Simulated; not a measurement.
# H_i (bond centre, by O) in RbIO3 (R3m), charge +1, part 2 of 2

Wanted: the geometry of H_i (bond centre, by O) at charge +1 in RbIO3 (R3m), and the states that it brings. We take a cell of 60 host atoms with 1 H put in.

Plane-wave PAW DFT, PBEsol; relaxation and single points of a defect supercell at fixed charge in a uniform background.

So far: The structure; Relaxing the atoms, PBEsol.

### 2. Relaxing the atoms, PBEsol (continued)

Level of this step: plane-wave PAW DFT, PBEsol; relaxation of all atoms of a defect supercell at fixed charge in a uniform background.

Step by step (22 of 23):

```
step  energy less that of the first step (eV)  largest force component (eV/Å)
   1                                   0.0000                         92.5988
   2                                 -19.9646                         22.4474
   3                                 -25.2498                         10.1244
   4                                 -27.7818                          3.0883
   5                                 -28.6590                          2.4752
   6                                 -29.0266                          2.6463
   7                                 -29.3304                          2.8015
   8                                 -29.6282                          2.4475
   9                                 -29.8894                          1.5452
  10                                 -29.9666                          1.5637
  11                                 -30.0845                          0.7972
  13                                 -30.1861                          0.4209
  14                                 -30.2120                          0.2591
  15                                 -30.2287                          0.2875
  16                                 -30.2368                          0.1108
  17                                 -30.2250                          0.1579
  18                                 -30.2460                          0.0720
  19                                 -30.2477                          0.0679
  20                                 -30.2492                          0.0726
  21                                 -30.2503                          0.0438
  22                                 -30.2507                          0.0205
  23                                 -30.2508                          0.0140
```

Relaxation steps 12, 17 were tried and not accepted.

The atoms that moved most (Å, from the sites as typed, ahead of the random displacement, the mean shift of all atoms taken out):

```
atom      dx      dy      dz  length
 H61   0.584   0.707  -1.146   1.467
 O23  -0.075   0.548  -0.386   0.675
 O24   0.211   0.324  -0.472   0.610
 O52  -0.010   0.484  -0.202   0.524
 O14  -0.156   0.441  -0.198   0.508
 I11  -0.070  -0.225   0.223   0.324
 I42   0.008  -0.237   0.188   0.302
 O58  -0.001   0.229  -0.081   0.243
```

The largest force component ends at 0.0140 eV/Å, within the tolerance of 0.02 eV/Å. The energy fell by 30.25 eV, counted from the randomly displaced start.

Neighbours of H61 at the end:

```
atom  distance (Å)
 O23         0.993
 O14         2.043
 I40         2.491
 O43         2.534
 I11         2.583
Rb32         2.816
 Rb1         2.902
 O58         3.209
 O29         3.222
```

Among the bonds that opened: O23–I11 1.83 to 2.81 Å; O24–I42 1.83 to 2.67 Å.

Among the atoms that came to bonding distance: O24–I11 1.83 Å (from 2.67); I40–O23 2.02 Å (from 2.67).

### 3. Single point

The relaxed structure is kept and the sampling changed to a 2×2×2 shifted mesh. This run also reports how far each state near the gap is spread.

The sampling is now a 2×2×2 shifted mesh.

Input file qp1.point/input.yaml:

```yaml
crystal:
  checkpoint: "../qp1.relax.run"
  host: checkpoint
total_charge: 1
basis:
  ecutwfc: 420
  xc_grid: 2
hamiltonian:
  xc: pbesol
kpoints:
  mp_grid: { grid: [2, 2, 2], shift: [0.5, 0.5, 0.5] }
scf:
  occupations: { method: fermi_dirac, width: 0.01 }
  max_iter: 80
output:
  forces: true
  eigenvalues: true
  charged_corrections:
    epsilon: [4.11, 4.11, 3.51]
    static_epsilon: [9.15, 9.15, 7.48]
    defect_position: [0.509396, 0.436964, 0.317734]
  eigenstates: { localisation: true }
  populations: true
  band_densities: [{ bands: [v1, v1] }, { bands: [c1, c1] }]
  write_density: true
  write_potential: true
  volumetric_format: npy
checkpoint:
  read: "../qp1.relax.run"
  write: "../qp1.point.run"
  compress: false
  write_wavefunctions: false
  write_every: 100000
```

The run is started by

```console
$ dft run input.yaml --threads 4 --pin off --max-ram 7536MiB --backend cpu --events-out ev --progress --plain --runs-dir out
```

Numbers of over 12 decimals in the logs are rounded to 6 here.

What it wrote:

```text
[...]
crystal.checkpoint: the structure is that of <dir>, a `relax` run, at its step 23: its result, under pbesol at a charge of 1 e; 61 atoms read, 0 with a starting moment; crystal.structure_sha256 for this input is
[...]
Crystal: 61 atoms, lattice volume = 1080.247 Å³
Basis set: ecut = 420 eV, 21113 PW (Γ), exchange–correlation on 144×144×180 points (8 copies of the dense FFT grid, shifted against one another)
Bands: 325, of which v1, the nominal top of the filled ones, is band 264 counted from 1 (263 counted from 0)
Symmetry: 1 space group operations
[...]
k-points: 4 of 8 (time reversal used)
[...]
Stability of the state it starts from, as read at its close in the unpolarized treatment: not read negative (Ritz values of 1 − χ₀K, real part plus size of imaginary part, from 1.1 to 1.9, by its mixing steps under no symmetry)
[...]
iter 1 solved again at ethr=1.59e-6 eV; its pass at ethr=3.10e-3 eV (dr2=8.41e-3 eV) is discarded
[...]
SCF iter   7: F=-147972.552899 eV  HF=-147972.552899 eV  |F-HF|=1.74e-8  |Δ(HF+E_count)|=   4.75e-8  Δρ=2.64e-6  dr2=7.67e-8  ethr=1.89e-11  ⟨swp⟩=22.8  Hψ=11913  notcnv=0
SCF 1 converged in 7 iterations: F = -147972.552899 eV  dr2 = 7.67e-8
[...]
SCF converged after 7 iterations
Free energy (F): -147972.552899 eV
[...]
Internal energy: -147972.552899 eV  (E = F + TS)
E sigma→0 (E₀):  -147972.552899 eV
Fermi energy:    6.931234 eV
[...]
--- Forces (eV/Å), atoms counted from 1 ---
  atom   1  Rb    -0.00071720     0.00144300     0.00041430
  atom   2  Rb     0.00111979    -0.00111746    -0.00099993
  [... 1 atom left out ...]
  atom   4  Rb    -0.00247607     0.00101159     0.00073151
  atom   5  Rb    -0.00117743    -0.00095244     0.00154633
  [... 5 atoms left out ...]
  atom  11  I     -0.00061170    -0.05172332     0.09900727
  [... 2 atoms left out ...]
  atom  14  O     -0.02187749     0.02048469     0.01567096
  [... 2 atoms left out ...]
  atom  17  O     -0.00866002    -0.00132848     0.01157457
  [... 5 atoms left out ...]
  atom  23  O      0.04008851     0.03366401    -0.11487310
  atom  24  O      0.03115093     0.01265309    -0.09999475
  [... 4 atoms left out ...]
  atom  29  O     -0.00172750     0.00302918    -0.00640668
  atom  30  O     -0.00593098    -0.00429103     0.00705975
  [... 30 atoms left out ...]
  atom  61  H     -0.01213149     0.01182812     0.00631907
  max |Σ_I F_I| component: 2.67e-4 eV/Å
[...]
F Makov-Payne    = n/a  (the rows are of the electrons' constant alone; dft place-levels tells what screens the charge)
[...]
--- Band table (eV) ---
[...]
[... further k-points left out ...]
--- Löwdin populations: 61 sites ---
  site symbol       q [e]
     0     Rb      8.2187
     1     Rb      8.2247
  [... 1 atom left out ...]
     3     Rb      8.2218
     4     Rb      8.2230
  [... 5 atoms left out ...]
    10      I     14.6379
  [... 2 atoms left out ...]
    13      O      6.8849
  [... 2 atoms left out ...]
    16      O      6.9055
  [... 5 atoms left out ...]
    22      O      6.7639
    23      O      6.8858
  [... 4 atoms left out ...]
    28      O      6.8913
    29      O      6.8953
  [... 30 atoms left out ...]
    60      H      0.6499
  spilling = 0.009571 (of n_electrons = 528.000000)
--- Band densities, each state counted as filled ---
  window                                       electrons  max residual (eV)  cut levels
  bands: [v1, v1]                               2.000000             1.7e-9           0
  bands: [c1, c1]                               2.000000             2.0e-4           0
```

It took 2.2 min on 4 threads of Arm Neoverse V2, shared host; peak memory 5.6 GiB.

In the SCF lines HF is the Harris–Foulkes energy and dr2 the Hartree energy of the density residual, in eV; the loop may stop once dr2 is under the threshold and the program's other checks hold. Hψ counts applications of the Hamiltonian.

Under PBEsol at a 2×2×2 shifted mesh the largest force component on this structure is 0.13 eV/Å, so it isn't at rest in these settings.

States next to the filling edge at the first k-point, on the run's own zero (eigenstates.tsv). The participation number counts the atoms that a state is spread over, of 61; bands count from 0.

```
spin  band  energy (eV)  occupation  participation  largest share on  share
both   258        5.020        2.00           29.9               O20   0.07
both   259        5.031        2.00           30.9               O22   0.05
both   260        5.103        2.00           33.5               O25   0.06
both   261        5.157        2.00           35.5               O22   0.05
both   262        5.358        2.00           40.6               O49   0.04
both   263        5.445        2.00           40.6                I8   0.04
both   264        8.540        0.00           22.4               I40   0.14
both   265        8.587        0.00           25.5               I40   0.11
both   266        8.837        0.00           37.7               I40   0.06
both   267        9.111        0.00           35.6                I8   0.05
both   268        9.262        0.00           35.6               I11   0.06
```

Under PBEsol at the first k-point of a 2×2×2 shifted mesh, the highest filled state is spread over 41 of 61 atoms, and the lowest empty one, 3.09 eV above it, is spread over 22 of 61 atoms.

Löwdin populations of the atoms near the centre, and their excess over far atoms of the same element, which can also hold differences between inequivalent host sites (the log counts sites from 0):

```
atom  distance from the centre (Å)  electrons  excess
 I11                          1.22     14.638   0.014
 H61                          1.47      0.650       -
 O23                          1.60      6.764  -0.134
 O14                          1.82      6.885  -0.013
 O29                          2.22      6.891  -0.007
 O30                          2.82      6.895  -0.003
 O17                          2.86      6.906   0.008
 O24                          3.03      6.886  -0.012
```

Smooth density of the highest filled band in the ab plane at fractional z = 0.318, through the centre, with atoms of Rb and I and O within 0.45 Å of it.

Values in units of 1e-2 Å⁻³, 13 rows by 16 columns, each cell a mean:
```
0.0 0.0 0.0 0.0 0.0 0.0 0.0 0.1 0.1 0.1 0.0 0.0 0.0 0.0 0.0 0.0
0.0 0.1 0.0 0.0 0.0 0.0 0.0 0.0 0.1 0.2 0.1 0.0 0.2 0.1 0.0 0.0
0.7 0.2 0.0 0.0 0.0 0.0 0.0 0.3 0.6 0.1 0.0 0.1 0.7 1.2 0.2 0.4
1.1 1.5 0.3 0.0 0.0 0.0 0.1 0.8 3.0 1.0 0.0 0.1 0.5 0.5 0.2 0.3
0.3 1.0 0.5 0.1 0.3 0.2 0.0 0.2 1.4 0.7 0.1 0.0 0.0 0.1 0.0 0.2
0.3 0.1 0.1 0.4 2.8 4.2 0.7 0.2 0.3 0.1 0.0 0.0 0.0 0.0 0.0 0.2
0.1 0.1 0.0 0.1 0.9 2.0 0.9 0.2 0.8 0.4 0.1 0.0 0.0 0.0 0.0 0.1
0.1 0.0 0.0 0.0 0.0 0.1 0.1 0.1 0.3 0.3 0.1 0.0 0.0 0.0 0.0 0.0
0.1 0.0 0.0 0.0 0.0 0.0 0.0 0.0 0.0 0.0 0.0 0.0 0.0 0.0 0.0 0.1
1.6 0.4 0.0 0.0 0.0 0.0 0.0 0.0 0.0 0.0 0.0 0.0 0.0 0.0 0.2 0.9
5.7 0.6 0.1 0.0 0.0 0.0 0.0 0.0 0.0 0.0 0.0 0.0 0.0 0.0 0.2 3.1
0.7 0.2 0.0 0.0 0.0 0.0 0.0 0.0 0.0 0.0 0.0 0.0 0.0 0.0 0.0 0.3
0.0 0.0 0.0 0.0 0.0 0.0 0.1 0.1 0.0 0.0 0.0 0.0 0.0 0.0 0.0 0.0
```
Columns run along a (10.1 Å), rows up along b (10.1 Å). Atoms in or near the plane, at fractional coordinates: Rb at (0.76, 0.09), I at (0.01, 0.67), O at (0.32, 0.55), O at (0.80, 0.76), O at (0.01, 0.21), O at (0.52, 0.71).

Smooth density of the lowest empty band in the ab plane at fractional z = 0.318, through the centre, with atoms of Rb and I and O within 0.45 Å of it.

Ten steps, logarithmic in the rise over the least value, from '0' (0.000 Å⁻³) to '9' (0.052 Å⁻³), each cell a mean:
```
0000000000012322111000000000
0000000000012332211000000000
1000000000012222222100000111
2100000000001122332210100122
3210000000000111233222331134
4211100000001344112222443244
2222111000012456410111232133
3333322210012345520000000122
2444433441012222210000000022
1345434675212222100000000001
0133332479612333210000000000
0001111379824565431000000000
0000001246515787643100000000
0000000012125788754210000000
0000000000024678764210000000
0000000000013466654210000000
0000000000001234443210000000
3100000000000012222110000012
3210000000000000011100000012
3210000000000000000000000012
2110000000000000000000000001
1111100000000111000000000000
0011110000001111110000000000
0000110000012222110000000000
```
Columns run along a (10.1 Å), rows up along b (10.1 Å). Atoms in or near the plane, at fractional coordinates: Rb at (0.76, 0.09), I at (0.01, 0.67), O at (0.32, 0.55), O at (0.80, 0.76), O at (0.01, 0.21), O at (0.52, 0.71).

Electrostatic potential energy in the ab plane at fractional z = 0.318, through the centre, with atoms of Rb and I and O within 0.45 Å of it. With pseudopotentials it is smooth inside the atoms' cores, unlike the true potential.

Values in eV, 13 rows by 16 columns, each cell a mean:
```
 12  11   9   9  10  11   9   6   6   9  10   9   6   6   9  11
 11  11  10   8   9  10   9   2  -3   2   9  11  10  10  10  10
  2   9  11  10  10  11  11   3  -5   3   8  10  -9 -13   2  -3
 -4  -5   8  11  11  11  11  -8 -33  -8  10  11   5  -9  -9  -8
  5 -11   2  10   7   9  10   8  -7  -1  11  11  11  11   2  -9
 -7  -7   4   9 -22 -25   2   3   6  10  11  11  10  11  10   3
  9   9  10  11   2 -16  -1  -2  -1   7  10  10   9  10  11  11
 12  11   9   7   9  10   9   6   4   7  10  11  10  10  10  11
 11  10   4 -14 -12   5  10  10  10  10  11  11  11  11  11  11
-10   9   6 -20 -34 -13   7  11  11  11  10  10  10  11  11  -8
-28  -1  10   5  -8  -2   7  10  11   9   4  -3   2   9  11  -4
  9  10  11  11  10   9  10  11  11  10   0 -31 -30  -3   9  11
 11  11  10  10  11  11  11  10  11  11   7 -10 -26  -9   8  11
```
Columns run along a (10.1 Å; values clipped at the 3rd and 97th percentile), rows up along b (10.1 Å). Atoms in or near the plane, at fractional coordinates: Rb at (0.76, 0.09), I at (0.01, 0.67), O at (0.32, 0.55), O at (0.80, 0.76), O at (0.01, 0.21), O at (0.52, 0.71).

### 4. A twin run

The same structure is run with another model, to see what that does to the forces and levels; the change is named below.

Input file qp1.try0/input.yaml:

```yaml
crystal:
  lattice:
    - [-3.1548727, 5.46439986, 7.83265126]
    - [6.3097454, 5.0e-08, 7.8326513]
    - [6.3097454, 10.92879962, -7.0e-08]
  atoms:
    - { symbol: Rb, position: [0.24904349, 0.25727236, 0.36087663] }
    - { symbol: Rb, position: [0.25944482, 0.59595501, 0.02732745] }
[... 1 atom line left out ...]
    - { symbol: Rb, position: [0.76231396, 0.09184234, 0.27973249] }
    - { symbol: Rb, position: [0.76047577, 0.43198302, 0.44826573] }
[... 5 atom lines left out ...]
    - { symbol: I, position: [0.51022826, 0.52068417, 0.22415621] }
[... 2 atom lines left out ...]
    - { symbol: O, position: [0.3173668, 0.54857773, 0.307674] }
[... 2 atom lines left out ...]
    - { symbol: O, position: [0.79793288, 0.43879122, 0.18624405] }
[... 5 atom lines left out ...]
    - { symbol: O, position: [0.52543364, 0.31655042, 0.43499734] }
    - { symbol: O, position: [0.48704874, 0.67733331, 0.10036032] }
[... 4 atom lines left out ...]
    - { symbol: O, position: [0.53240479, 0.37302609, 0.15805701] }
    - { symbol: O, position: [0.52197558, 0.7083811, 0.32636823] }
[... 1 atom line left out ...]
    - { symbol: Rb, position: [0.24458366, 0.61184586, 0.54205482] }
[... 28 atom lines left out ...]
    - { symbol: H, position: [0.42167901, 0.37814913, 0.42608716] }
  host:
    repeats: [1, 1, 2]
    atoms:
      - { symbol: Rb, position: [0.2571769, 0.2571769, 0.7428231] }
      - { symbol: Rb, position: [0.2571769, 0.59051023, 0.07615644] }
      # ... 28 more atoms of the perfect host
total_charge: 1
basis:
  ecutwfc: 420
  xc_grid: 2
hamiltonian:
  xc: pbesol
  dispersion: d3bj
kpoints:
  mp_grid: { grid: [1, 1, 1], shift: [0.25, 0.25, 0.25] }
scf:
  occupations: { method: fixed }
  max_iter: 80
output:
  forces: true
  eigenvalues: true
  charged_corrections:
    epsilon: [4.11, 4.11, 3.51]
    static_epsilon: [9.15, 9.15, 7.48]
    defect_position: [0.509396, 0.436964, 0.317734]
```

What it wrote:

```text
[...]
Crystal: 61 atoms, lattice volume = 1080.247 Å³
Basis set: ecut = 420 eV, 21113 PW (Γ), exchange–correlation on 144×144×180 points (8 copies of the dense FFT grid, shifted against one another)
Bands: 325, of which v1, the nominal top of the filled ones, is band 264 counted from 1 (263 counted from 0)
Symmetry: 1 space group operations
[...]
k-points: 1
[...]
SCF iter   1: F=—  HF=-147983.148778 eV  |F-HF|=—  |Δ(HF+E_count)|=         —  Δρ=1.14e-2  dr2=1.35e0  ethr=1.77e-3  ⟨swp⟩=5.0  Hψ=1296  notcnv=0  defer=57
[...]
SCF iter   3: F=—  HF=-147982.810479 eV  |F-HF|=—  |Δ(HF+E_count)|=   1.32e-2  Δρ=1.11e-3  dr2=1.23e-2  ethr=1.35e-5  ⟨swp⟩=3.0  Hψ=652  notcnv=0  defer=40
automatic band count: iteration 3 solves 306 bands in place of 325: the levels show a gap, and the empty bands left out lie too high to hold charge; the band table lists the bands solved (type scf.n_extra_bands for more)
SCF iter   4: F=—  HF=-147982.811615 eV  |F-HF|=—  |Δ(HF+E_count)|=   1.14e-3  Δρ=8.08e-4  dr2=6.83e-3  ethr=2.32e-6  ⟨swp⟩=3.0  Hψ=464  notcnv=0  defer=40
[...]
SCF iter  11: F=-147982.810142 eV  HF=-147982.810142 eV  |F-HF|=1.35e-8  |Δ(HF+E_count)|=   1.22e-7  Δρ=1.85e-6  dr2=3.59e-8  ethr=1.89e-11  ⟨swp⟩=19.0  Hψ=1759  notcnv=0
SCF 1 converged in 11 iterations: F = -147982.810142 eV  dr2 = 3.59e-8
[...]
SCF converged after 11 iterations
Free energy (F): -147982.810142 eV
[...]
Internal energy: -147982.810142 eV  (E = F + TS)
E sigma→0 (E₀):  -147982.810142 eV
Fermi energy:    5.443422 eV
[...]
--- Forces (eV/Å), atoms counted from 1 ---
  atom   1  Rb    -0.00062839    -0.00137504    -0.00044849
  atom   2  Rb     0.00078422    -0.00004557    -0.00090578
  [... 1 atom left out ...]
  atom   4  Rb     0.00012837     0.00091124    -0.00044246
  atom   5  Rb    -0.00066681    -0.00003984    -0.00004752
  [... 5 atoms left out ...]
  atom  11  I     -0.00558268     0.00233955     0.00069052
  [... 2 atoms left out ...]
  atom  14  O      0.00273514     0.00191398    -0.00094667
  [... 2 atoms left out ...]
  atom  17  O     -0.00136902     0.00037472     0.00118618
  [... 5 atoms left out ...]
  atom  23  O      0.01388254    -0.00754050    -0.01110354
  atom  24  O      0.00141201    -0.00493070     0.00215593
  [... 4 atoms left out ...]
  atom  29  O     -0.00148998     0.00103471     0.00033311
  atom  30  O     -0.00058547     0.00047141    -0.00117900
  [... 30 atoms left out ...]
  atom  61  H     -0.01085137     0.01344017     0.00629441
  max |Σ_I F_I| component: 5.94e-5 eV/Å
[...]
--- Band table (eV) ---
[...]
```

Wall time 23 s (4 threads); peak memory 2 GiB.

The change under test: hamiltonian.dispersion = "d3bj". Keys that steer the run, such as step limits, occupations and the start, can differ too, as the input shows.

With another functional, other potentials or another cell content the total energies don't compare. The largest force component is 0.014 eV/Å, against 0.014 at the end of the first run.

From the caveats of place-levels on the PBEsol run of this state at a 2×2×2 shifted mesh, each cut to its opening words:

- charge +1: it parts from the run at its places by a charge that spreads by about 3.2 Å along one vector (1.6 Å or more is wide), by its potential at epsilon [4.11, 4.11, [...]
- charge +1: the host's ions (past the first shell or, of a walk that freed a part, those that it held) aren't shown at rest: they stand up to 0.660 Å off their sites, 2.14 [...]
- charge +1: the far atoms show a dipole or second moment of the defect's charge, for which the correction takes or leaves out 0.062 eV: further moments aren't read, and [...]
- charge +1: its sublattices stand up to 0.0284 Å off the host's, which by the two runs' forces adds about +0.04 eV to its energy against the host's, and moves the band [...]

### 5. Outcome

```
charge                                                                 : +1
total moment                                                           : none, the run has no spin polarisation
energy gained in the first finished relaxation of this state as set up : 30.25 eV, from the start as set up
largest displacement from the places given at the start                : 1.47 Å
neighbours of H61                                                      : O 0.99, O 2.04, I 2.49, O 2.53, I 2.58, Rb 2.82 Å
highest filled state at the first k-point                              : spread over 41 of 61 atoms
lowest empty state at the first k-point                                : 3.09 eV above it, spread over 22 of 61 atoms
```

At charge +1 the cell relaxes by 30.25 eV from its start (a figure that depends in part on that start) in its first finished relaxation; after the last one (PBEsol) atoms stand up to 1.47 Å from the places given at the start; at the first k-point the highest filled state is spread over 41 of 61 atoms and the lowest empty one lies 3.09 eV above it. place-levels (PBEsol) holds charge +1 at 0 μB, and puts (+1/0) at 1.96 eV (no change of the lowest state) above the valence top, with a gap of 2.45 eV. The energy fell by 30.251 eV from the randomly displaced start; against the sites as typed, H61 ends farthest off, by 1.47 Å, once the mean shift is taken out. H61 ends 1.47 Å from where it was put, so the defect's name tells the start alone. Against a neutral run at the same places, place-levels reads the difference in charge as wide (3.20 Å where it is widest against the cell, wide from 1.55 Å); the carrier so read can be that of either run. Keep in mind: PBEsol makes the gap too small and tends to spread out bound carriers; spin–orbit coupling, which can matter with heavy atoms, is left out; force components of up to 0.13 eV/Å remain in a run at the final settings.

[Logs are printed without paths, hosts, clocks, repeated set-up lines and the standing remarks that a program may print on its own settings, such as how far it seeks lower states.]

[Hosts, paths, dates, database ids (printed as entryN), source tags and the programs' standing remarks are cut or masked in the printed files.]

[A defect's name tells the site on which it was built; relaxed atoms can leave that site.]

[For some hosts the program warned that the k-mesh of the response run may be too coarse for force constants and the static dielectric constant; such warnings are not shown here.]
